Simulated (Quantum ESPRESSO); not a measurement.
# NaNO3 (R32): third-order response

Wanted: vibrational spectra of NaNO3 (R32) from linear and non-linear response.

Main program and level: Quantum ESPRESSO 8.0 development, patched; DFT LDA, scalar-relativistic, plane waves, PseudoDojo norm-conserving pseudopotentials.

**1. Set-up**

It takes space group R32 (No. 155, trigonal). The conventional cell has a = 5.007 Å, b = 5.007 Å, c = 8.581 Å, α = 90.00°, β = 90.00°, γ = 120.00°. Na has 6 O at 2.38 Å nearest. N has 3 O at 1.26 Å nearest. O has 1 N at 1.26 Å and 2 Na at 2.38 Å nearest. Farther neighbours and most contacts between anions are not listed.

**2. A probe with smearing**

Before anything dear is run, a loose run with smearing shows whether this is a metal and how far the cell is from rest.

File probe.in:

```
 &control
    calculation='scf',
    prefix='x',
    outdir='./tmp',
    pseudo_dir='./pseudo',
    tprnfor=.true.,
    tstress=.true.,
    verbosity='high',
 /
 &system
    ibrav=0,
    nat=5,
    ntyp=3,
    ecutwfc=88.0,
    occupations='smearing',
    smearing='gaussian',
    degauss=0.01,
 /
 &electrons
    conv_thr=1.0d-07,
    mixing_beta=0.7,
    electron_maxstep=100,
 /
ATOMIC_SPECIES
 Na     22.9898  Na.upf
 N      14.0070  N.upf
 O      15.9990  O.upf
CELL_PARAMETERS angstrom
     2.503463410    1.445375280    2.860441930
    -2.503463410    1.445375280    2.860441930
     0.000000000   -2.890750550    2.860441930
ATOMIC_POSITIONS crystal
 Na     0.000000000   0.000000000   0.000000000
 N      0.500000000   0.500000000   0.500000000
 O      0.500000000   0.751431740   0.248568260
 O      0.248568260   0.500000000   0.751431740
 O      0.751431740   0.248568260   0.500000000
K_POINTS automatic
 6 6 6 0 0 0
```

On the command line:

```bash
$ OMP_NUM_THREADS=1 mpirun -n 8 pw.x -nk 8 -in probe.in > probe.out
```

The log of the run:

```text
[banners, grids, parts of the stress and lines that vanish by symmetry left out]
Program PWSCF v.8.0dev
     Message from routine setup:
     using ibrav=0 with symmetry is DISCOURAGED, use correct ibrav instead
[...]
kinetic-energy cutoff     =      88.0000  Ry
     charge density cutoff     =     352.0000  Ry
     scf convergence threshold =      1.0E-07
[...]
Exchange-correlation= SLA-PW-NOGX-NOGC
                           (   1   4   0   0   0   0   0)
[...]
6 Sym. Ops. (no inversion) found
[...]
(     0          1          0      )
                  (     0          0          1      )
[...]
( -0.0000000  1.0000000 -0.0000000 )
                  ( -0.0000000  0.0000000  1.0000000 )
[...]
(    -1          0          0      )
                  (     0          0         -1      )
[...]
(  0.8660254  0.5000000 -0.0000000 )
                  ( -0.0000000  0.0000000 -1.0000000 )
[...]
number of k points=    32  Gaussian smearing, width (Ry)=  0.0100
[...]
End of self-consistent calculation
[...]
the Fermi energy is     3.1350 ev
!    total energy              =    -210.85863360 Ry
[...]
convergence has been achieved in   8 iterations
[...]
atom    1 type  1   force =     0.00000000   -0.00000000   -0.00000000
     atom    2 type  2   force =    -0.00000000   -0.00000000   -0.00000000
     atom    3 type  3   force =     0.01178659   -0.02041497    0.00000000
     atom    4 type  3   force =     0.01178659    0.02041497   -0.00000000
     atom    5 type  3   force =    -0.02357317    0.00000000    0.00000000
[...]
Total force =     0.040830     Total SCF correction =     0.000340
[...]
total   stress  (Ry/bohr**3)                   (kbar)     P=      -37.01
[...]
XML data file, charge density, pseudopotentials, collected wavefunctions

   JOB DONE.
```

It took 6.4 s on 8 MPI ranks of Arm Neoverse V2, shared host; 50 s of CPU time.

This step gave:

```yaml
volume_per_atom: 12.42 Å³
pressure: -3.701 GPa
gap_on_the_k_mesh: 2.742 eV
```

A gap of 2.7 eV opens on this mesh, so the crystal is taken as an insulator; the start stands at -3.7 GPa.

**3. Relaxing the cell and atoms**

The relaxation runs at a cutoff a fifth above that of the response, since stress converges more slowly with the basis than frequencies do. Forces and stress are brought to rest with tight thresholds.

relax.in, as its differences from probe.in of step 2:

```diff
@@ -1,3 +1,3 @@
  &control
-    calculation='scf',
+    calculation='vc-relax',
     prefix='x',
@@ -7,3 +7,5 @@
     tstress=.true.,
-    verbosity='high',
+    forc_conv_thr=2.0d-05,
+    etot_conv_thr=1.0d-07,
+    nstep=40,
  /
@@ -13,11 +15,15 @@
     ntyp=3,
-    ecutwfc=88.0,
-    occupations='smearing',
-    smearing='gaussian',
-    degauss=0.01,
+    ecutwfc=106,
+    occupations='fixed',
+    nbnd=18,
  /
  &electrons
-    conv_thr=1.0d-07,
+    conv_thr=1.0d-11,
     mixing_beta=0.7,
     electron_maxstep=100,
+ /
+ &ions
+ /
+ &cell
+    press_conv_thr=0.2,
  /
```

On the command line:

```bash
$ OMP_NUM_THREADS=1 mpirun -n 8 pw.x -nk 8 -in relax.in > relax.out
```

The log of the run:

```text
[banners, grids, parts of the stress and lines that vanish by symmetry left out]
[banner, memory and clock lines left out]
Program PWSCF v.8.0dev

[...]
kinetic-energy cutoff     =     106.0000  Ry
     charge density cutoff     =     424.0000  Ry
     scf convergence threshold =      1.0E-11
[...]
energy convergence thresh.=      1.0E-07
     force convergence thresh. =      2.0E-05
     press convergence thresh. =      2.0E-01
     Exchange-correlation= SLA-PW-NOGX-NOGC
                           (   1   4   0   0   0   0   0)
[...]
6 Sym. Ops. (no inversion) found
[...]
number of k points=    32
[...]
End of self-consistent calculation
[...]
highest occupied, lowest unoccupied level (ev):     1.6467    4.3880
!    total energy              =    -210.85869248 Ry
[...]
convergence has been achieved in  11 iterations
[...]
atom    1 type  1   force =    -0.00000000   -0.00000000   -0.00000000
     atom    2 type  2   force =     0.00000000    0.00000000    0.00000000
     atom    3 type  3   force =     0.01177459   -0.02039420    0.00000000
     atom    4 type  3   force =     0.01177459    0.02039420   -0.00000000
     atom    5 type  3   force =    -0.02354919   -0.00000000   -0.00000000
     Total force =     0.040788     Total SCF correction =     0.000002
[...]
total   stress  (Ry/bohr**3)                   (kbar)     P=      -36.95
[...]
number of bfgs steps    =   0
[...]
CELL_PARAMETERS (angstrom)
[...]
ATOMIC_POSITIONS (crystal)
Na              -0.0000000000        0.0000000000        0.0000000000
N                0.5000000000        0.5000000000        0.5000000000
O                0.5000000000        0.7489428492        0.2510571508
O                0.2510571508        0.5000000000        0.7489428492
[...]
New effective cutoffs (rho, wfc):  430.28  107.65
[...]
End of self-consistent calculation
[...]
highest occupied, lowest unoccupied level (ev):     1.8765    4.7394
!    total energy              =    -210.85881593 Ry
[...]
convergence has been achieved in   9 iterations
[...]
atom    1 type  1   force =     0.00000000   -0.00000000   -0.00000000
     atom    2 type  2   force =    -0.00000000    0.00000000    0.00000000
     atom    3 type  3   force =    -0.01824448    0.03160037   -0.00000000
     atom    4 type  3   force =    -0.01824448   -0.03160037    0.00000000
     atom    5 type  3   force =     0.03648897   -0.00000000   -0.00000000
     Total force =     0.063201     Total SCF correction =     0.000010
[...]
total   stress  (Ry/bohr**3)                   (kbar)     P=       15.31
[...]
number of bfgs steps    =   1
[...]
CELL_PARAMETERS (angstrom)
[...]
ATOMIC_POSITIONS (crystal)
[...]
New effective cutoffs (rho, wfc):  428.67  107.22
[...]
End of self-consistent calculation
[...]
highest occupied, lowest unoccupied level (ev):     1.8141    4.6157
!    total energy              =    -210.86003519 Ry
[...]
convergence has been achieved in   8 iterations
[...]
atom    1 type  1   force =    -0.00000000   -0.00000000   -0.00000000
     atom    2 type  2   force =     0.00000000   -0.00000000   -0.00000000
     atom    3 type  3   force =    -0.00233730    0.00404833   -0.00000000
     atom    4 type  3   force =    -0.00233730   -0.00404833    0.00000000
[...]
total   stress  (Ry/bohr**3)                   (kbar)     P=       -0.00
[...]
number of bfgs steps    =  11
[...]
highest occupied, lowest unoccupied level (ev):     2.1353    4.9440
!    total energy              =    -210.86100545 Ry
[...]
convergence has been achieved in   8 iterations
[...]
Total force =     0.000389     Total SCF correction =     0.000001
[...]
total   stress  (Ry/bohr**3)                   (kbar)     P=       -0.01
[...]
number of bfgs steps    =  12
[...]
highest occupied, lowest unoccupied level (ev):     2.1375    4.9467
!    total energy              =    -210.86100574 Ry
[...]
convergence has been achieved in   6 iterations
[...]
Total force =     0.000195     Total SCF correction =     0.000000
[...]
total   stress  (Ry/bohr**3)                   (kbar)     P=       -0.01
[...]
number of bfgs steps    =  13
[...]
New effective cutoffs (rho, wfc):  452.74  113.42
[...]
highest occupied, lowest unoccupied level (ev):     2.1388    4.9478
!    total energy              =    -210.86100578 Ry
[...]
convergence has been achieved in   6 iterations
[...]
Total force =     0.000062     Total SCF correction =     0.000001
[...]
total   stress  (Ry/bohr**3)                   (kbar)     P=       -0.01
[...]
number of bfgs steps    =  14
[...]
CELL_PARAMETERS (angstrom)
[...]
ATOMIC_POSITIONS (crystal)
[...]
New effective cutoffs (rho, wfc):  452.74  113.41
[...]
End of self-consistent calculation
[...]
highest occupied, lowest unoccupied level (ev):     2.1394    4.9483
!    total energy              =    -210.86100579 Ry
[...]
convergence has been achieved in   7 iterations
[...]
atom    3 type  3   force =    -0.00000006    0.00000010   -0.00000000
     atom    4 type  3   force =    -0.00000006   -0.00000010    0.00000000
     atom    5 type  3   force =     0.00000011   -0.00000000    0.00000000
     Total force =     0.000000     Total SCF correction =     0.000000
[...]
total   stress  (Ry/bohr**3)                   (kbar)     P=       -0.00
[...]
bfgs converged in  16 scf cycles and  15 bfgs steps
[...]
End of BFGS Geometry Optimization
     Final enthalpy           =    -210.8610057906 Ry
     File ./tmp/x.bfgs deleted, as requested
[...]
CELL_PARAMETERS (angstrom)
[...]
ATOMIC_POSITIONS (crystal)
[...]
O                0.2475638379        0.5000000000        0.7524361621
O                0.7524361621        0.2475638379        0.5000000000
[...]
Final scf calculation at the relaxed structure.
[...]
kinetic-energy cutoff     =     106.0000  Ry
     charge density cutoff     =     424.0000  Ry
     scf convergence threshold =      1.0E-13
[...]
press convergence thresh. =      2.0E-01
     Exchange-correlation= SLA-PW-NOGX-NOGC
                           (   1   4   0   0   0   0   0)
[...]
6 Sym. Ops. (no inversion) found
[...]
number of k points=    32
[...]
End of self-consistent calculation
[...]
highest occupied, lowest unoccupied level (ev):     2.1394    4.9483
!    total energy              =    -210.86100002 Ry
[...]
convergence has been achieved in  14 iterations
[...]
atom    1 type  1   force =     0.00000000    0.00000000    0.00000000
     atom    2 type  2   force =     0.00000000   -0.00000000   -0.00000000
     atom    3 type  3   force =    -0.00000049    0.00000086   -0.00000000
     atom    4 type  3   force =    -0.00000049   -0.00000086    0.00000000
     atom    5 type  3   force =     0.00000099   -0.00000000    0.00000000
     Total force =     0.000002     Total SCF correction =     0.000001
[...]
total   stress  (Ry/bohr**3)                   (kbar)     P=       -0.02
[...]
XML data file, charge density, pseudopotentials, collected wavefunctions
```

It took 2.4 min on 8 MPI ranks; 19 min of CPU time.

The steps of the relaxation:

```csv
step,energy less that of the first step (eV),largest force (eV/Å),pressure (GPa),volume (Å³)
1,0.0000,0.6055,-3.70,62.10
2,-0.0017,0.9382,1.53,60.94
3,-0.0183,0.1202,-1.02,61.08
4,-0.0222,0.0229,-1.11,60.65
5,-0.0256,0.0094,-0.95,60.16
6,-0.0292,0.0234,-0.59,59.43
7,-0.0310,0.0216,0.04,58.42
8,-0.0311,0.0151,0.02,58.48
9,-0.0311,0.0083,0.01,58.52
10,-0.0312,0.0017,0.00,58.55
11,-0.0313,0.0029,0.00,58.56
12,-0.0314,0.0058,0.00,58.56
13,-0.0315,0.0058,0.00,58.54
14,-0.0315,0.0029,0.00,58.52
15,-0.0315,0.0009,0.00,58.51
16,-0.0315,0.0000,0.00,58.50
17,-0.0314,0.0000,0.00,58.50
```

```
conventional cell, symmetrised  before  after  change
                         a (Å)   5.007  4.944  -1.3 %
                         b (Å)   5.007  4.944  -1.3 %
                         c (Å)   8.581  8.290  -3.4 %
              volume (Å³/atom)   12.42  11.70  -5.8 %
```

The relaxed structure:

```cif
data_structure
_symmetry_space_group_name_H-M 'P 1'
_symmetry_Int_Tables_number 1
_cell_length_a 3.9730
_cell_length_b 3.9730
_cell_length_c 3.9730
_cell_angle_alpha 76.956
_cell_angle_beta 76.956
_cell_angle_gamma 76.956
_cell_volume 58.50
loop_
_atom_site_label
_atom_site_type_symbol
_atom_site_fract_x
_atom_site_fract_y
_atom_site_fract_z
_atom_site_occupancy
Na1 Na 0.00000 0.00000 0.00000 1
N2 N 0.50000 0.50000 0.50000 1
O3 O 0.50000 0.75244 0.24756 1
O4 O 0.24756 0.50000 0.75244 1
O5 O 0.75244 0.24756 0.50000 1
```

The last row of the table of steps is pw.x's closing run on a basis chosen anew for the final cell, so its energy can jump.

This step gave:

```
volume per atom   : 11.70 Å³
pressure          : -0.001333 GPa
gap on the k-mesh : 2.809 eV
```

The volume changes by -5.8 % from the cell with which this run began.

**4. Self-consistent run for the response**

The response is built on this ground state, so it is converged far tighter than an energy would need. With a gap, occupations are fixed, which also allows the response to an electric field.

File scf.in:

```
 &control
    calculation='scf',
    prefix='x',
    outdir='./tmp',
    pseudo_dir='./pseudo',
    tprnfor=.true.,
    tstress=.true.,
 /
 &system
    ibrav=0,
    nat=5,
    ntyp=3,
    ecutwfc=88.0,
    occupations='fixed',
    nbnd=18,
 /
 &electrons
    conv_thr=1.0d-12,
    mixing_beta=0.7,
    electron_maxstep=100,
 /
ATOMIC_SPECIES
 Na     22.9898  Na.upf
 N      14.0070  N.upf
 O      15.9990  O.upf
CELL_PARAMETERS angstrom
     2.472074561    1.427252915    2.763456218
    -2.472074561    1.427252915    2.763456218
     0.000000000   -2.854505825    2.763456221
ATOMIC_POSITIONS crystal
 Na     0.000000000   0.000000000   0.000000000
 N      0.500000000   0.500000000   0.500000000
 O      0.500000000   0.752436162   0.247563838
 O      0.247563838   0.500000000   0.752436162
 O      0.752436162   0.247563838   0.500000000
K_POINTS automatic
 6 6 6 0 0 0
```

On the command line:

```bash
$ OMP_NUM_THREADS=1 mpirun -n 8 pw.x -nk 8 -in scf.in > scf.out
```

The log of the run:

```text
[banners, grids, parts of the stress and lines that vanish by symmetry left out]
[banner, memory and clock lines left out]
Program PWSCF v.8.0dev

[...]
kinetic-energy cutoff     =      88.0000  Ry
     charge density cutoff     =     352.0000  Ry
     scf convergence threshold =      1.0E-12
[...]
Exchange-correlation= SLA-PW-NOGX-NOGC
                           (   1   4   0   0   0   0   0)
[...]
6 Sym. Ops. (no inversion) found
[...]
number of k points=    32
[...]
End of self-consistent calculation
[...]
highest occupied, lowest unoccupied level (ev):     2.1394    4.9484
!    total energy              =    -210.86093995 Ry
[...]
convergence has been achieved in  13 iterations
[...]
atom    1 type  1   force =    -0.00000000    0.00000000    0.00000000
     atom    2 type  2   force =     0.00000000   -0.00000000   -0.00000000
     atom    3 type  3   force =    -0.00000242    0.00000420   -0.00000000
     atom    4 type  3   force =    -0.00000242   -0.00000420    0.00000000
     atom    5 type  3   force =     0.00000485   -0.00000000   -0.00000000
     Total force =     0.000008     Total SCF correction =     0.000001
[...]
total   stress  (Ry/bohr**3)                   (kbar)     P=       -0.06
[...]
XML data file, charge density, pseudopotentials, collected wavefunctions
```

Run time: 8.2 s. Hardware: 8 MPI ranks.

This step gave:

| Item | Value |
| --- | --- |
| pressure | -0.006000 GPa |

The cell stands at -0.0060 GPa, close enough for phonons.

(Part 1 of 3 ends here.)

[Host names and launcher messages were left out of these logs when they were recorded.]

[Logs are printed without paths, hosts, clocks, repeated set-up lines and the standing remarks that a program may print on its own settings, such as how far it seeks lower states.]

[Hosts, paths, dates, database ids (printed as entryN), source tags and the programs' standing remarks are cut or masked in the printed files.]
